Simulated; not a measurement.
# The self-interstitial S_i (6-fold void) in CdS (F-43m) at charge +1

How does the lattice of CdS (F-43m) respond to S_i (6-fold void) at charge +1, and which states lie at the filling edge? The model is a cell of 54 host atoms with 1 S put in.

Calculated with an electronic-structure code; plane-wave PAW DFT, r2SCAN; relaxation and single points of a defect supercell at fixed charge in a uniform background.

## 1. The structure

The cell holds 55 atoms: 27 Cd and 28 S. Its edges and angles: a = 12.471 Å, b = 12.471 Å, c = 12.471 Å, α = 60.0°, β = 60.0°, γ = 60.0°. It derives from CdS (space group F-43m). Nearest the centre at fractional (0.792, 0.792, 0.125): S55 at 0.00 Å, S54 at 2.44 Å, S44 at 2.44 Å, S32 at 2.44 Å, Cd37 at 2.44 Å, Cd13 at 2.44 Å, Cd51 at 2.44 Å, S50 at 3.82 Å. The cell carries charge +1.

Screening for the image-charge correction: ε∞ = 6.49, ε0 = 10.34, computed on the host (DFPT, PBEsol, on the r2SCAN cell), and a cell off the functional's own equilibrium shifts the ionic part.

The cell's shortest repeat is 12.5 Å.

Spin is on, and the cell's moment is fixed at 1 μB.

## 2. Geometry, r2SCAN

Each atom starts 0.05 Å or so off its site in a random direction: a symmetric start keeps its symmetry, and would miss off-centre moves and Jahn–Teller distortions. Forces are taken at one point at (¼, ¼, ¼). The cell holds 1 electron fewer than the neutral one, with a uniform background that keeps it neutral on the whole. The electron count is odd, so at least one spin is unpaired; this run locks the moment at 1 μB.

qp1_M1.relax/input.yaml reads:

```yaml
crystal:
  lattice:
    - [0.0, 8.81802968, 8.81802968]
    - [8.81802968, 0.0, 8.81802968]
    - [8.81802968, 8.81802968, 0.0]
  atoms:
    - { symbol: Cd, position: [0.0, 0.0, 0.0] }
    - { symbol: S, position: [0.25, 0.25, 0.25] }
    - { symbol: Cd, position: [0.0, 0.0, 0.33333333] }
    - { symbol: S, position: [0.25, 0.25, 0.58333333] }
    - { symbol: Cd, position: [0.0, 0.0, 0.66666667] }
    - { symbol: S, position: [0.25, 0.25, 0.91666667] }
    - { symbol: Cd, position: [0.0, 0.33333333, 0.0] }
    - { symbol: S, position: [0.25, 0.58333333, 0.25] }
    - { symbol: Cd, position: [0.0, 0.33333333, 0.33333333] }
    - { symbol: S, position: [0.25, 0.58333333, 0.58333333] }
    - { symbol: Cd, position: [0.0, 0.33333333, 0.66666667] }
    - { symbol: S, position: [0.25, 0.58333333, 0.91666667] }
    - { symbol: Cd, position: [0.0, 0.66666667, 0.0] }
    - { symbol: S, position: [0.25, 0.91666667, 0.25] }
    - { symbol: Cd, position: [0.0, 0.66666667, 0.33333333] }
    - { symbol: S, position: [0.25, 0.91666667, 0.58333333] }
    - { symbol: Cd, position: [0.0, 0.66666667, 0.66666667] }
    - { symbol: S, position: [0.25, 0.91666667, 0.91666667] }
    - { symbol: Cd, position: [0.33333333, 0.0, 0.0] }
    - { symbol: S, position: [0.58333333, 0.25, 0.25] }
    - { symbol: Cd, position: [0.33333333, 0.0, 0.33333333] }
    - { symbol: S, position: [0.58333333, 0.25, 0.58333333] }
    - { symbol: Cd, position: [0.33333333, 0.0, 0.66666667] }
    - { symbol: S, position: [0.58333333, 0.25, 0.91666667] }
    - { symbol: Cd, position: [0.33333333, 0.33333333, 0.0] }
    - { symbol: S, position: [0.58333333, 0.58333333, 0.25] }
    - { symbol: Cd, position: [0.33333333, 0.33333333, 0.33333333] }
    - { symbol: S, position: [0.58333333, 0.58333333, 0.58333333] }
    - { symbol: Cd, position: [0.33333333, 0.33333333, 0.66666667] }
    - { symbol: S, position: [0.58333333, 0.58333333, 0.91666667] }
    - { symbol: Cd, position: [0.33333333, 0.66666667, 0.0] }
    - { symbol: S, position: [0.58333333, 0.91666667, 0.25] }
    - { symbol: Cd, position: [0.33333333, 0.66666667, 0.33333333] }
    - { symbol: S, position: [0.58333333, 0.91666667, 0.58333333] }
    - { symbol: Cd, position: [0.33333333, 0.66666667, 0.66666667] }
    - { symbol: S, position: [0.58333333, 0.91666667, 0.91666667] }
    - { symbol: Cd, position: [0.66666667, 0.0, 0.0] }
    - { symbol: S, position: [0.91666667, 0.25, 0.25] }
    - { symbol: Cd, position: [0.66666667, 0.0, 0.33333333] }
    - { symbol: S, position: [0.91666667, 0.25, 0.58333333] }
    - { symbol: Cd, position: [0.66666667, 0.0, 0.66666667] }
    - { symbol: S, position: [0.91666667, 0.25, 0.91666667] }
    - { symbol: Cd, position: [0.66666667, 0.33333333, 0.0] }
    - { symbol: S, position: [0.91666667, 0.58333333, 0.25] }
    - { symbol: Cd, position: [0.66666667, 0.33333333, 0.33333333] }
    - { symbol: S, position: [0.91666667, 0.58333333, 0.58333333] }
    - { symbol: Cd, position: [0.66666667, 0.33333333, 0.66666667] }
    - { symbol: S, position: [0.91666667, 0.58333333, 0.91666667] }
    - { symbol: Cd, position: [0.66666667, 0.66666667, 0.0] }
    - { symbol: S, position: [0.91666667, 0.91666667, 0.25] }
    - { symbol: Cd, position: [0.66666667, 0.66666667, 0.33333333] }
    - { symbol: S, position: [0.91666667, 0.91666667, 0.58333333] }
    - { symbol: Cd, position: [0.66666667, 0.66666667, 0.66666667] }
    - { symbol: S, position: [0.91666667, 0.91666667, 0.91666667] }
    - { symbol: S, position: [0.791667, 0.791667, 0.125] }
  host:
    repeats: [3, 3, 3]
    atoms:
      - { symbol: Cd, position: [0.0, 0.0, 0.0] }
      - { symbol: S, position: [0.75, 0.75, 0.75] }
total_charge: 1
basis:
  ecutwfc: 500
  xc_grid: 2
hamiltonian:
  xc: r2scan
  pseudopotentials: { kind: paw, paw: { folder: soft_1 } }
kpoints:
  mp_grid: { grid: [1, 1, 1], shift: [0.25, 0.25, 0.25] }
magnetization:
  spin_polarized: true
  initial_magnetization: 1
  spin_locking: { lock_magnetization: hard }
scf:
  occupations: { method: fixed }
  max_iter: 80
output:
  forces: true
  charged_corrections:
    epsilon: 6.49
    static_epsilon: 10.34
    defect_position: [0.791667, 0.791667, 0.125]
relax:
  f_tol: 0.02
  max_steps: 80
  random_displacement: { amplitude: 0.05, seed: 1039 }
checkpoint:
  write: "../qp1_M1.relax.run"
  compress: false
  write_wavefunctions: true
  write_every: 100000
```

Started as:

```sh
dft run input.yaml --threads 32 --pin off --max-ram 56524MiB --backend cuda --events-out ev --progress --plain --runs-dir out --max-vram 78GiB
```

The log of the run:

```text
[... repeated set-up lines and file paths are left out, and long positions are rounded to six places ...]
Warning: This run holds its total moment fixed (magnetization.spin_locking.lock_magnetization: hard) and mixes its density by anderson or broyden (scf.mixing.algorithm, typed or taken by auto). Slabs  [...]
Engine: dft, aarch64-unknown-linux-gnu
[...]
Pseudopotential: Cd, paw, valence charge 20, recommended cutoff 500 eV (meta_gga), soft_1/Cd.paw
Pseudopotential: S, paw, valence charge 6, recommended cutoff 500 eV (meta_gga), soft_1/S.paw
Functional definition: r2SCAN
[...]
Crystal: 55 atoms, lattice volume = 1371.338 Å³
Basis set: ecut = 500 eV, 34717 PW (Γ), exchange–correlation on 192×192×192 points (8 copies of the dense FFT grid, shifted against one another)
Bands: 425, of which v1, the nominal top of the filled ones, is band 354 counted from 1 (353 counted from 0)
[...]
SCF 3 converged in 8 iterations: F = -248651.784557 eV  dr2 = 1.47e-5
[...]
relax step   7: F+E_penalty+E_count = -248652.49949819 eV  Δ(F+E_penalty+E_count) = -7.194e-2 eV  max|allowed force component| = 1.877e-1 eV/Å  Δτ_max = 0.2000 Å  (12 SCF iters, dr2 threshold 1.56e-5  [...]
[... the SCF cycles and remarks between the steps are left out from here to the last step ...]
relax step  10: F+E_penalty+E_count = -248652.58456783 eV  Δ(F+E_penalty+E_count) = -2.576e-2 eV  max|allowed force component| = 4.739e-2 eV/Å  Δτ_max = 0.1095 Å  (12 SCF iters, dr2 threshold 1.32e-5  [...]
[...]
SCF 12 converged in 12 iterations: F = -248652.586080 eV  dr2 = 2.58e-8
[...]
relax step  13: F+E_penalty+E_count = -248652.58754234 eV  Δ(F+E_penalty+E_count) = -5.970e-4 eV  max|allowed force component| = 1.984e-2 eV/Å  Δτ_max = 0.0132 Å  (14 SCF iters, accepted)
[...]
--- Relaxed structure (13 steps of the walk, 12 accepted, 0 SCFs on fresh bases) ---
[...]
```

Run time: 29 s. Hardware: 1 × NVIDIA GB200 with 32 threads of Arm Neoverse V2, shared host; peak memory 3.2 GiB.

Step by step:

```
step  energy less that of the first step (eV)  largest force component (eV/Å)
   1                                   0.0000                          2.9058
   2                                  -1.5093                          1.2136
   3                                  -1.9105                          1.0345
   4                                  -2.2040                          0.4571
   5                                  -2.4203                          0.5224
   6                                  -2.5535                          0.2555
   7                                  -2.6254                          0.1877
   8                                  -2.6627                          0.1447
   9                                  -2.6847                          0.1493
  10                                  -2.7105                          0.0474
  11                                  -2.7129                          0.0263
  12                                  -2.7120                          0.0967
  13                                  -2.7135                          0.0198
```

Relaxation step 12 was tried and not accepted.

The atoms that moved most (Å, from the sites as typed, ahead of the random displacement, the mean shift of all atoms taken out):

| atom | dx | dy | dz | length |
| --- | --- | --- | --- | --- |
| S55 | -0.318 | 1.462 | -0.096 | 1.499 |
| S44 | 0.399 | 0.777 | -0.699 | 1.119 |
| Cd51 | 0.281 | -0.291 | -0.151 | 0.432 |
| Cd9 | -0.332 | 0.199 | -0.171 | 0.424 |
| Cd13 | -0.280 | -0.193 | 0.206 | 0.398 |
| Cd15 | 0.252 | 0.179 | 0.211 | 0.374 |
| S32 | 0.105 | -0.131 | 0.055 | 0.177 |
| S2 | -0.070 | 0.001 | 0.088 | 0.112 |

The largest force component ends at 0.0198 eV/Å, within the tolerance of 0.02 eV/Å. The energy fell by 2.71 eV, counted from the randomly displaced start.

Neighbours of S55 at the end:

| atom | distance (Å) |
| --- | --- |
| S44 | 2.025 |
| Cd13 | 2.572 |
| Cd51 | 2.814 |
| Cd15 | 2.916 |
| S54 | 3.260 |
| S50 | 3.548 |
| S32 | 3.559 |
| Cd37 | 3.984 |
| Cd9 | 3.992 |
| Cd1 | 3.994 |

Among the atoms that came to bonding distance: S44–S55 2.02 Å (from 2.44).

## 3. Levels and charges at this geometry

Defect states can disperse in a cell of this size, so the energy is taken again at a 2×2×2 shifted mesh, on the relaxed structure. This run also reports how far each state near the gap is spread, and the spin density at the nuclei.

The sampling is now a 2×2×2 shifted mesh.

qp1_M1.point/input.yaml reads:

```yaml
crystal:
  checkpoint: "../qp1_M1.relax.run"
  host: checkpoint
total_charge: 1
basis:
  ecutwfc: 500
  xc_grid: 2
hamiltonian:
  xc: r2scan
  pseudopotentials: { kind: paw, paw: { folder: soft_1 } }
kpoints:
  mp_grid: { grid: [2, 2, 2], shift: [0.5, 0.5, 0.5] }
magnetization:
  spin_polarized: true
  initial_magnetization: 1
  spin_locking: { lock_magnetization: hard }
scf:
  occupations: { method: fermi_dirac, width: 0.01 }
  max_iter: 80
output:
  forces: true
  eigenvalues: true
  charged_corrections:
    epsilon: 6.49
    static_epsilon: 10.34
    defect_position: [0.791667, 0.791667, 0.125]
  eigenstates: { localisation: true }
  populations: true
  efg: {}
  band_densities: [{ bands: [v1, v1] }, { bands: [c1, c1] }]
  write_density: true
  write_potential: true
  volumetric_format: npy
checkpoint:
  read: "../qp1_M1.relax.run"
  write: "../qp1_M1.point.run"
  compress: false
  write_wavefunctions: false
  write_every: 100000
```

The log of the run:

```text
[...]
crystal.checkpoint: the structure is that of <dir>, a `relax` run, at its step 13: its result, under r2scan at a charge of 1 e; 55 atoms read, 0 with a starting moment; crystal.structure_sha256 for th [...]
Cd: output.efg is read without spin–orbit coupling, which moves field gradients at and beside such atoms by some per cent and up to a factor of two; PAW files take it under magnetization.noncollinear  [...]
[...]
Crystal: 55 atoms, lattice volume = 1371.338 Å³
Basis set: ecut = 500 eV, 34717 PW (Γ), exchange–correlation on 192×192×192 points (8 copies of the dense FFT grid, shifted against one another)
[...]
k-points: 4 of 8 (time reversal used)
[...]
SCF iter   1: F=—  HF=-248654.065715 eV  |F-HF|=—  |Δ(HF+E_count)|=         —  Δρ=9.63e-4 (↑7.43e-4 ↓9.63e-4)  dr2=4.52e-2  dr2_τ=4.06e-4  dr2_m=1.25e-3  M=1.000 μB ∫|m|=1.171 μB  β_m=1.20  ethr=6.60e [...]
[...]
SCF 1 converged in 13 iterations: F = -248654.076711 eV  dr2 = 2.99e-8
[...]
SCF converged after 13 iterations
[...]
--- Löwdin populations: 55 sites ---
[...]
spilling = 0.007102 (of n_electrons = 707.000000)
--- Band densities, each state counted as filled ---
[...]
```

It took 16 s on 1 × NVIDIA GB200 with 32 threads; peak memory 3.8 GiB; 3 min of CPU time.

Under r2SCAN at a 2×2×2 shifted mesh the largest force component on this structure is 0.15 eV/Å, so it isn't at rest in these settings.

From eigenstates.tsv, first k-point; energies on the run's zero. The participation number counts the atoms that a state is spread over, of 55; bands count from 0.

| spin | band | energy (eV) | occupation | participation | largest share on | share |
| --- | --- | --- | --- | --- | --- | --- |
| down | 347 | 5.973 | 1.00 | 36.7 | S16 | 0.05 |
| down | 348 | 6.040 | 1.00 | 36.6 | S24 | 0.05 |
| down | 349 | 6.079 | 1.00 | 37.5 | S16 | 0.04 |
| down | 350 | 6.356 | 1.00 | 26.6 | S44 | 0.10 |
| down | 351 | 6.413 | 1.00 | 35.5 | S4 | 0.04 |
| down | 352 | 6.465 | 1.00 | 13.0 | S44 | 0.19 |
| down | 353 | 6.917 | 0.00 | 3.6 | S44 | 0.38 |
| down | 354 | 8.491 | 0.00 | 52.9 | Cd15 | 0.03 |
| down | 355 | 9.655 | 0.00 | 48.0 | Cd15 | 0.06 |
| down | 356 | 9.952 | 0.00 | 39.3 | Cd15 | 0.08 |
| down | 357 | 9.973 | 0.00 | 33.6 | Cd51 | 0.11 |
| up | 348 | 5.969 | 1.00 | 37.8 | S16 | 0.05 |
| up | 349 | 6.037 | 1.00 | 32.4 | S32 | 0.06 |
| up | 350 | 6.074 | 1.00 | 38.1 | S16 | 0.04 |
| up | 351 | 6.301 | 1.00 | 13.5 | S44 | 0.17 |
| up | 352 | 6.407 | 1.00 | 35.2 | S6 | 0.04 |
| up | 353 | 6.420 | 1.00 | 35.2 | S44 | 0.06 |
| up | 354 | 8.486 | 0.00 | 52.9 | Cd15 | 0.03 |
| up | 355 | 9.647 | 0.00 | 47.3 | Cd15 | 0.06 |
| up | 356 | 9.934 | 0.00 | 38.1 | Cd15 | 0.08 |
| up | 357 | 9.964 | 0.00 | 34.2 | Cd51 | 0.11 |
| up | 358 | 9.994 | 0.00 | 36.0 | S55 | 0.05 |

Under r2SCAN at the first k-point of a 2×2×2 shifted mesh, the highest filled state is spin down, spread over 13 of 55 atoms, and the lowest empty one, 0.45 eV above it, is spin down, spread over 4 of 55 atoms.

The largest moments in the atoms' spheres: S44 0.22, S55 0.20, S46 0.03, S50 0.02, S32 0.02, S28 0.01 μB.

Isotropic hyperfine couplings from the contact spin densities (Fermi contact term with core polarisation, no dipolar part), the largest:

```
atom  isotope  distance from the centre (Å)  contact spin density (e/Å³)  A (MHz)
Cd15    111Cd                          4.09                       -0.633     89.3
Cd51    111Cd                          2.60                       -0.424     59.8
 Cd9    111Cd                          5.21                       -0.362     51.1
Cd13    111Cd                          2.71                       -0.332     46.8
 S44      33S                          3.33                        0.548     27.9
 S55      33S                          1.50                        0.524     26.7
 Cd5    111Cd                          4.82                      -0.0668      9.4
 S46      33S                          5.70                        0.162      8.3
 S50      33S                          3.84                        0.148      7.6
Cd53    111Cd                          5.63                      -0.0524      7.4
```

From the caveats of place-levels on the r2SCAN run of this state at a 2×2×2 shifted mesh, each cut to its opening words:

- charge +1 (1 μB): the width of its charge, or of the change of it in a vertical transition, is not read, and a band state would take no correction: the longest wave of the two [...]
- charge +1 (1 μB): flagged: stability check not made

## 4. Summary of results

```yaml
charge: +1
total_moment: 1.00 μB, locked in the input
energy_gained_in_the_first_finished_relaxation_of_this_state_as_set_up: 2.71 eV, from the start as set up
largest_displacement_from_the_places_given_at_the_start: 1.50 Å
neighbours_of_s55: S 2.02, Cd 2.57, Cd 2.81, Cd 2.92, S 3.26, S 3.55, S 3.56 Å
correction_by_place_levels_image_charge_and_alignment_r2scan: 0.31 eV
highest_filled_state_at_the_first_k_point: spin down, spread over 13 of 55 atoms
lowest_empty_state_at_the_first_k_point: 0.45 eV above it, spin down, spread over 4 of 55 atoms
```

**Reading.** At charge +1 the cell relaxes by 2.71 eV from its start (a figure that depends in part on that start) in its first finished relaxation; after the last one (r2SCAN) atoms stand up to 1.50 Å from the places given at the start; at the first k-point the highest filled state is spread over 13 of 55 atoms and the lowest empty one lies 0.45 eV above it. place-levels (r2SCAN) holds charge +1 at 1 μB, and puts (+1/0) at 0.30 eV above the valence top, with a gap of 1.54 eV. The energy fell by 2.713 eV from the randomly displaced start; against the sites as typed, S55 ends farthest off, by 1.50 Å, once the mean shift is taken out. S55 ends 1.50 Å from where it was put, so the defect's name tells the start alone. Keep in mind: r2SCAN makes the gap too small and tends to spread out bound carriers; spin–orbit coupling, which can matter with heavy atoms, is left out; force components of up to 0.15 eV/Å remain in a run at the final settings.

[Logs are printed without paths, hosts, clocks, repeated set-up lines and the standing remarks that a program may print on its own settings, such as how far it seeks lower states.]

[Hosts, paths, dates, database ids (printed as entryN), source tags and the programs' standing remarks are cut or masked in the printed files.]

[A defect's name tells the site on which it was built; relaxed atoms can leave that site.]

[For some hosts the program warned that the k-mesh of the response run may be too coarse for force constants and the static dielectric constant; such warnings are not shown here.]
